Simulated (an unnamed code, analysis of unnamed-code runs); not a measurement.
# SrMgF4 (Cmc2_1): the host for defect calculations, part 3 of 4

Before any defect goes in: SrMgF4 (Cmc2_1) at rest, and how it screens a charge.

unnamed code; plane-wave PAW DFT, PBEsol; relaxation of the host's cell and atoms (the session's first sound run).

So far. Step 3 (Dielectric tensors of the host): The principal values of the electronic dielectric tensor are 2.16, 2.21 and 2.24. The principal values of the static dielectric tensor are 7.57, 8.17 and 17.43.

### 6. Defect free supercell relaxed from its symmetric sites

This cell, the one that will hold the defects, is built from the relaxed host. Its coarser k-points can move the atoms a little, so it is relaxed from the symmetric sites, as the reference for the test of stability.

This step: plane-wave PAW DFT, PBEsol; relaxation of the defect-free supercell from its symmetric sites (unnamed code).

pristine.symmetric/input.yaml reads:

```yaml
crystal:
  lattice:
    - [11.7886231744, 0.0, 0.0]
    - [0.0, 0.0, -11.2108873891]
    - [-1.9647705291, 7.240989046, 0.0]
  atoms:
    - { symbol: Sr, position: [0.2199269331, 0.4803588708, 0.3195615986] }
    - { symbol: Sr, position: [0.1134064002, 0.2303588708, 0.6804384014] }
    - { symbol: Mg, position: [0.0279954745, 0.2025373456, 0.1679728471] }
    - { symbol: Mg, position: [0.3053378588, 0.4525373456, 0.8320271529] }
    - { symbol: F, position: [0.053794525, 0.345915896, 0.32276715] }
    - { symbol: F, position: [0.2795388083, 0.095915896, 0.67723285] }
    - { symbol: F, position: [0.3215843667, 0.2831784404, 0.9295062003] }
    - { symbol: F, position: [0.0117489666, 0.0331784404, 0.0704937997] }
    - { symbol: F, position: [0.067378176, 0.1063861089, 0.4042690559] }
    - { symbol: F, position: [0.2659551573, 0.3563861089, 0.5957309441] }
    - { symbol: F, position: [0.1952760841, 0.1901328384, 0.1716565046] }
    - { symbol: F, position: [0.1380572492, 0.4401328384, 0.8283434954] }
    - { symbol: Sr, position: [0.2199269331, 0.9803588708, 0.3195615986] }
    - { symbol: Sr, position: [0.1134064002, 0.7303588707, 0.6804384014] }
    - { symbol: Mg, position: [0.0279954745, 0.7025373456, 0.1679728471] }
    - { symbol: Mg, position: [0.3053378588, 0.9525373456, 0.8320271529] }
    - { symbol: F, position: [0.053794525, 0.845915896, 0.32276715] }
    - { symbol: F, position: [0.2795388083, 0.595915896, 0.67723285] }
    - { symbol: F, position: [0.3215843667, 0.7831784404, 0.9295062003] }
    - { symbol: F, position: [0.0117489666, 0.5331784404, 0.0704937997] }
    - { symbol: F, position: [0.067378176, 0.6063861089, 0.4042690559] }
    - { symbol: F, position: [0.2659551573, 0.8563861089, 0.5957309441] }
    - { symbol: F, position: [0.1952760841, 0.6901328384, 0.1716565046] }
    - { symbol: F, position: [0.1380572492, 0.9401328384, 0.8283434954] }
    - { symbol: Sr, position: [0.5532602664, 0.4803588708, 0.3195615986] }
    - { symbol: Sr, position: [0.4467397336, 0.2303588708, 0.6804384014] }
    - { symbol: Mg, position: [0.3613288078, 0.2025373456, 0.1679728471] }
    - { symbol: Mg, position: [0.6386711922, 0.4525373456, 0.8320271529] }
    - { symbol: F, position: [0.3871278583, 0.345915896, 0.32276715] }
    - { symbol: F, position: [0.6128721417, 0.095915896, 0.67723285] }
    - { symbol: F, position: [0.6549177001, 0.2831784404, 0.9295062003] }
    - { symbol: F, position: [0.3450822999, 0.0331784404, 0.0704937997] }
    - { symbol: F, position: [0.4007115093, 0.1063861089, 0.4042690559] }
    - { symbol: F, position: [0.5992884907, 0.3563861089, 0.5957309441] }
    - { symbol: F, position: [0.5286094174, 0.1901328384, 0.1716565046] }
    - { symbol: F, position: [0.4713905826, 0.4401328384, 0.8283434954] }
    - { symbol: Sr, position: [0.5532602664, 0.9803588708, 0.3195615986] }
    - { symbol: Sr, position: [0.4467397336, 0.7303588707, 0.6804384014] }
    - { symbol: Mg, position: [0.3613288078, 0.7025373456, 0.1679728471] }
    - { symbol: Mg, position: [0.6386711922, 0.9525373456, 0.8320271529] }
    - { symbol: F, position: [0.3871278583, 0.845915896, 0.32276715] }
    - { symbol: F, position: [0.6128721417, 0.595915896, 0.67723285] }
    - { symbol: F, position: [0.6549177001, 0.7831784404, 0.9295062003] }
    - { symbol: F, position: [0.3450822999, 0.5331784404, 0.0704937997] }
    - { symbol: F, position: [0.4007115093, 0.6063861089, 0.4042690559] }
    - { symbol: F, position: [0.5992884907, 0.8563861089, 0.5957309441] }
    - { symbol: F, position: [0.5286094174, 0.6901328384, 0.1716565046] }
    - { symbol: F, position: [0.4713905826, 0.9401328384, 0.8283434954] }
    - { symbol: Sr, position: [0.8865935998, 0.4803588708, 0.3195615986] }
    - { symbol: Sr, position: [0.7800730669, 0.2303588708, 0.6804384014] }
    - { symbol: Mg, position: [0.6946621412, 0.2025373456, 0.1679728471] }
    - { symbol: Mg, position: [0.9720045255, 0.4525373456, 0.8320271529] }
    - { symbol: F, position: [0.7204611917, 0.345915896, 0.32276715] }
    - { symbol: F, position: [0.946205475, 0.095915896, 0.67723285] }
    - { symbol: F, position: [0.9882510334, 0.2831784404, 0.9295062003] }
    - { symbol: F, position: [0.6784156333, 0.0331784404, 0.0704937997] }
    - { symbol: F, position: [0.7340448427, 0.1063861089, 0.4042690559] }
    - { symbol: F, position: [0.932621824, 0.3563861089, 0.5957309441] }
    - { symbol: F, position: [0.8619427508, 0.1901328384, 0.1716565046] }
    - { symbol: F, position: [0.8047239159, 0.4401328384, 0.8283434954] }
    - { symbol: Sr, position: [0.8865935998, 0.9803588708, 0.3195615986] }
    - { symbol: Sr, position: [0.7800730669, 0.7303588707, 0.6804384014] }
    - { symbol: Mg, position: [0.6946621412, 0.7025373456, 0.1679728471] }
    - { symbol: Mg, position: [0.9720045255, 0.9525373456, 0.8320271529] }
    - { symbol: F, position: [0.7204611917, 0.845915896, 0.32276715] }
    - { symbol: F, position: [0.946205475, 0.595915896, 0.67723285] }
    - { symbol: F, position: [0.9882510334, 0.7831784404, 0.9295062003] }
    - { symbol: F, position: [0.6784156333, 0.5331784404, 0.0704937997] }
    - { symbol: F, position: [0.7340448427, 0.6063861089, 0.4042690559] }
    - { symbol: F, position: [0.932621824, 0.8563861089, 0.5957309441] }
    - { symbol: F, position: [0.8619427508, 0.6901328384, 0.1716565046] }
    - { symbol: F, position: [0.8047239159, 0.9401328384, 0.8283434954] }
basis:
  ecutwfc: 420
  xc_grid: 2
hamiltonian:
  xc: pbesol
kpoints:
  mp_grid: { grid: [1, 1, 1] }
scf:
  occupations: { method: fermi_dirac, width: 0.01 }
  max_iter: 80
output:
  forces: true
relax:
  f_tol: 0.01
  max_steps: 60
  escape_saddle: false
checkpoint:
  write: "../pristine.symmetric.run"
  compress: false
  write_wavefunctions: false
  write_every: 100000
```

Run with:

```
> dft run input.yaml --threads 4 --pin off --max-ram 7536MiB --backend cpu --events-out ev --progress --plain --runs-dir out
```

Numbers of over 12 decimals in the logs are rounded to 6 here.

The program printed:

```text
[...]
Crystal: 72 atoms, lattice volume = 956.976 Å³
Basis set: ecut = 420 eV, 18745 PW (Γ), exchange–correlation on 160×150×108 points (8 copies of the dense FFT grid, shifted against one another)
Bands: 360, of which v1, the nominal top of the filled ones, is band 288 counted from 1 (287 counted from 0)
Symmetry: 12 space group operations
[...]
k-points: 1
[...]
SCF iter   1: F=—  HF=-103406.310803 eV  |F-HF|=—  |Δ(HF+E_count)|=         —  Δρ=1.37e-2  dr2=1.09e0  ethr=1.77e-3  ⟨swp⟩=7.0  Hψ=1681  notcnv=0  defer=38
[...]
SCF iter   6: F=-103406.004922 eV  HF=-103406.004919 eV  |F-HF|=2.64e-6  |Δ(HF+E_count)|=   2.71e-9  Δρ=1.74e-5  dr2=2.39e-6  ethr=4.34e-10  ⟨swp⟩=3.0  Hψ=1412  notcnv=0
SCF 1 converged in 6 iterations: F = -103406.004922 eV  dr2 = 2.39e-6
[...]
relax step   1: F+E_penalty+E_count = -103406.00492180 eV  Δ(F+E_penalty+E_count) = +0.000e0 eV  max|allowed force component| = 1.391e-2 eV/Å  Δτ_max = 0.0000 Å  (6 SCF iters, dr2 threshold 2.50e-6 eV, accepted)
[...]
SCF iter   5: F=-103406.005355 eV  HF=-103406.005355 eV  |F-HF|=1.51e-8  |Δ(HF+E_count)|=   9.02e-8  Δρ=1.66e-6  dr2=2.14e-8  ethr=1.74e-11  ⟨swp⟩=3.0  Hψ=1337  notcnv=0
SCF 2 converged in 5 iterations: F = -103406.005355 eV  dr2 = 2.14e-8
relax step   2: F+E_penalty+E_count = -103406.00535525 eV  Δ(F+E_penalty+E_count) = -4.334e-4 eV  max|allowed force component| = 6.045e-3 eV/Å  Δτ_max = 0.0032 Å  (5 SCF iters, accepted)
SCF converged after 5 iterations
Free energy (F): -103406.005355 eV
[...]
Internal energy: -103406.005355 eV  (E = F + TS)
E sigma→0 (E₀):  -103406.005355 eV
Fermi energy:    6.360759 eV
[...]
--- Forces (eV/Å), atoms counted from 1 ---
  atom   1  Sr    -0.00469021     0.00005730     0.00249531
  atom   2  Sr     0.00469021    -0.00005730     0.00249531
  atom   3  Mg     0.00067555    -0.00046181    -0.00604805
  atom   4  Mg    -0.00067555     0.00046181    -0.00604805
  atom   5  F     -0.00121803     0.00046007    -0.00128383
  atom   6  F      0.00121803    -0.00046007    -0.00128383
  atom   7  F     -0.00026384    -0.00202806     0.00488814
  atom   8  F      0.00026384     0.00202806     0.00488814
  atom   9  F      0.00206529     0.00150866    -0.00064517
  atom  10  F     -0.00206529    -0.00150866    -0.00064517
  atom  11  F     -0.00091930    -0.00125802     0.00057357
  atom  12  F      0.00091930     0.00125802     0.00057357
  atom  13  Sr    -0.00469021     0.00005730     0.00249531
  atom  14  Sr     0.00469021    -0.00005730     0.00249531
  atom  15  Mg     0.00067555    -0.00046181    -0.00604805
  atom  16  Mg    -0.00067555     0.00046181    -0.00604805
  atom  17  F     -0.00121803     0.00046007    -0.00128383
  atom  18  F      0.00121803    -0.00046007    -0.00128383
  atom  19  F     -0.00026384    -0.00202806     0.00488814
  atom  20  F      0.00026384     0.00202806     0.00488814
  atom  21  F      0.00206529     0.00150866    -0.00064517
  atom  22  F     -0.00206529    -0.00150866    -0.00064517
  atom  23  F     -0.00091930    -0.00125802     0.00057357
  atom  24  F      0.00091930     0.00125802     0.00057357
  atom  25  Sr    -0.00469021     0.00005730     0.00249531
  atom  26  Sr     0.00469021    -0.00005730     0.00249531
  atom  27  Mg     0.00067555    -0.00046181    -0.00604805
  atom  28  Mg    -0.00067555     0.00046181    -0.00604805
  atom  29  F     -0.00121803     0.00046007    -0.00128383
  atom  30  F      0.00121803    -0.00046007    -0.00128383
  atom  31  F     -0.00026384    -0.00202806     0.00488814
  atom  32  F      0.00026384     0.00202806     0.00488814
  atom  33  F      0.00206529     0.00150866    -0.00064517
  atom  34  F     -0.00206529    -0.00150866    -0.00064517
  atom  35  F     -0.00091930    -0.00125802     0.00057357
  atom  36  F      0.00091930     0.00125802     0.00057357
  atom  37  Sr    -0.00469021     0.00005730     0.00249531
  atom  38  Sr     0.00469021    -0.00005730     0.00249531
  atom  39  Mg     0.00067555    -0.00046181    -0.00604805
  atom  40  Mg    -0.00067555     0.00046181    -0.00604805
[...]
atom  61  Sr    -0.00469021     0.00005730     0.00249531
  atom  62  Sr     0.00469021    -0.00005730     0.00249531
  atom  63  Mg     0.00067555    -0.00046181    -0.00604805
  atom  64  Mg    -0.00067555     0.00046181    -0.00604805
  atom  65  F     -0.00121803     0.00046007    -0.00128383
  atom  66  F      0.00121803    -0.00046007    -0.00128383
  atom  67  F     -0.00026384    -0.00202806     0.00488814
  atom  68  F      0.00026384     0.00202806     0.00488814
  atom  69  F      0.00206529     0.00150866    -0.00064517
  atom  70  F     -0.00206529    -0.00150866    -0.00064517
  atom  71  F     -0.00091930    -0.00125802     0.00057357
  atom  72  F      0.00091930     0.00125802     0.00057357
  max |Σ_I F_I| component: 2.40e-4 eV/Å
--- Relaxed structure (2 steps of the walk, 2 accepted, 0 SCFs on fresh bases) ---
  F+E_penalty+E_count = -103406.00535525 eV   max|allowed force component| = 6.045e-3 eV/Å
  atoms:
    - { symbol: Sr, position: [0.219936, 0.480408, 0.319579] }
    - { symbol: Sr, position: [0.113398, 0.230408, 0.680421] }
    - { symbol: Mg, position: [0.028057, 0.202502, 0.167964] }
    - { symbol: Mg, position: [0.305276, 0.452502, 0.832036] }
    - { symbol: F, position: [0.053871, 0.345918, 0.322695] }
    - { symbol: F, position: [0.279462, 0.095918, 0.677305] }
    - { symbol: F, position: [0.321547, 0.283090, 0.929449] }
    - { symbol: F, position: [0.011786, 0.033090, 0.070551] }
    - { symbol: F, position: [0.067641, 0.106476, 0.404408] }
    - { symbol: F, position: [0.265692, 0.356476, 0.595592] }
    - { symbol: F, position: [0.195325, 0.190116, 0.171597] }
    - { symbol: F, position: [0.138009, 0.440116, 0.828403] }
    - { symbol: Sr, position: [0.219936, 0.980408, 0.319579] }
    - { symbol: Sr, position: [0.113398, 0.730408, 0.680421] }
    - { symbol: Mg, position: [0.028057, 0.702502, 0.167964] }
    - { symbol: Mg, position: [0.305276, 0.952502, 0.832036] }
    - { symbol: F, position: [0.053871, 0.845918, 0.322695] }
    - { symbol: F, position: [0.279462, 0.595918, 0.677305] }
    - { symbol: F, position: [0.321547, 0.783090, 0.929449] }
    - { symbol: F, position: [0.011786, 0.533090, 0.070551] }
    - { symbol: F, position: [0.067641, 0.606476, 0.404408] }
    - { symbol: F, position: [0.265692, 0.856476, 0.595592] }
    - { symbol: F, position: [0.195325, 0.690116, 0.171597] }
    - { symbol: F, position: [0.138009, 0.940116, 0.828403] }
    - { symbol: Sr, position: [0.553269, 0.480408, 0.319579] }
    - { symbol: Sr, position: [0.446731, 0.230408, 0.680421] }
    - { symbol: Mg, position: [0.361390, 0.202502, 0.167964] }
    - { symbol: Mg, position: [0.638610, 0.452502, 0.832036] }
    - { symbol: F, position: [0.387205, 0.345918, 0.322695] }
    - { symbol: F, position: [0.612795, 0.095918, 0.677305] }
    - { symbol: F, position: [0.654881, 0.283090, 0.929449] }
    - { symbol: F, position: [0.345119, 0.033090, 0.070551] }
    - { symbol: F, position: [0.400974, 0.106476, 0.404408] }
    - { symbol: F, position: [0.599026, 0.356476, 0.595592] }
    - { symbol: F, position: [0.528658, 0.190116, 0.171597] }
    - { symbol: F, position: [0.471342, 0.440116, 0.828403] }
    - { symbol: Sr, position: [0.553269, 0.980408, 0.319579] }
    - { symbol: Sr, position: [0.446731, 0.730408, 0.680421] }
    - { symbol: Mg, position: [0.361390, 0.702502, 0.167964] }
    - { symbol: Mg, position: [0.638610, 0.952502, 0.832036] }
    - { symbol: F, position: [0.387205, 0.845918, 0.322695] }
    - { symbol: F, position: [0.612795, 0.595918, 0.677305] }
    - { symbol: F, position: [0.654881, 0.783090, 0.929449] }
    - { symbol: F, position: [0.345119, 0.533090, 0.070551] }
    - { symbol: F, position: [0.400974, 0.606476, 0.404408] }
    - { symbol: F, position: [0.599026, 0.856476, 0.595592] }
    - { symbol: F, position: [0.528658, 0.690116, 0.171597] }
    - { symbol: F, position: [0.471342, 0.940116, 0.828403] }
    - { symbol: Sr, position: [0.886602, 0.480408, 0.319579] }
    - { symbol: Sr, position: [0.780064, 0.230408, 0.680421] }
    - { symbol: Mg, position: [0.694724, 0.202502, 0.167964] }
    - { symbol: Mg, position: [0.971943, 0.452502, 0.832036] }
    - { symbol: F, position: [0.720538, 0.345918, 0.322695] }
    - { symbol: F, position: [0.946129, 0.095918, 0.677305] }
    - { symbol: F, position: [0.988214, 0.283090, 0.929449] }
    - { symbol: F, position: [0.678453, 0.033090, 0.070551] }
    - { symbol: F, position: [0.734308, 0.106476, 0.404408] }
    - { symbol: F, position: [0.932359, 0.356476, 0.595592] }
    - { symbol: F, position: [0.861991, 0.190116, 0.171597] }
    - { symbol: F, position: [0.804675, 0.440116, 0.828403] }
    - { symbol: Sr, position: [0.886602, 0.980408, 0.319579] }
    - { symbol: Sr, position: [0.780064, 0.730408, 0.680421] }
    - { symbol: Mg, position: [0.694724, 0.702502, 0.167964] }
    - { symbol: Mg, position: [0.971943, 0.952502, 0.832036] }
    - { symbol: F, position: [0.720538, 0.845918, 0.322695] }
    - { symbol: F, position: [0.946129, 0.595918, 0.677305] }
    - { symbol: F, position: [0.988214, 0.783090, 0.929449] }
    - { symbol: F, position: [0.678453, 0.533090, 0.070551] }
    - { symbol: F, position: [0.734308, 0.606476, 0.404408] }
    - { symbol: F, position: [0.932359, 0.856476, 0.595592] }
    - { symbol: F, position: [0.861991, 0.690116, 0.171597] }
    - { symbol: F, position: [0.804675, 0.940116, 0.828403] }
```

The job ended after 10 s (4 threads of AMD EPYC 7R32 (Zen 2), shared host; peak memory 1.4 GiB; 37 s of CPU time).

Hardly anything moved in the relaxation; the energy changed by under 0.2 meV an atom.

(Continued in part 4 of 4.)

[Logs are printed without paths, hosts, clocks, repeated set-up lines and the standing remarks that a program may print on its own settings, such as how far it seeks lower states.]

[Hosts, paths, dates, database ids (printed as entryN), source tags and the programs' standing remarks are cut or masked in the printed files.]

[Runs of the host that timed out are not shown.]

[For some hosts the program warned that the k-mesh of the response run may be too coarse for force constants and the static dielectric constant; such warnings are not always shown.]
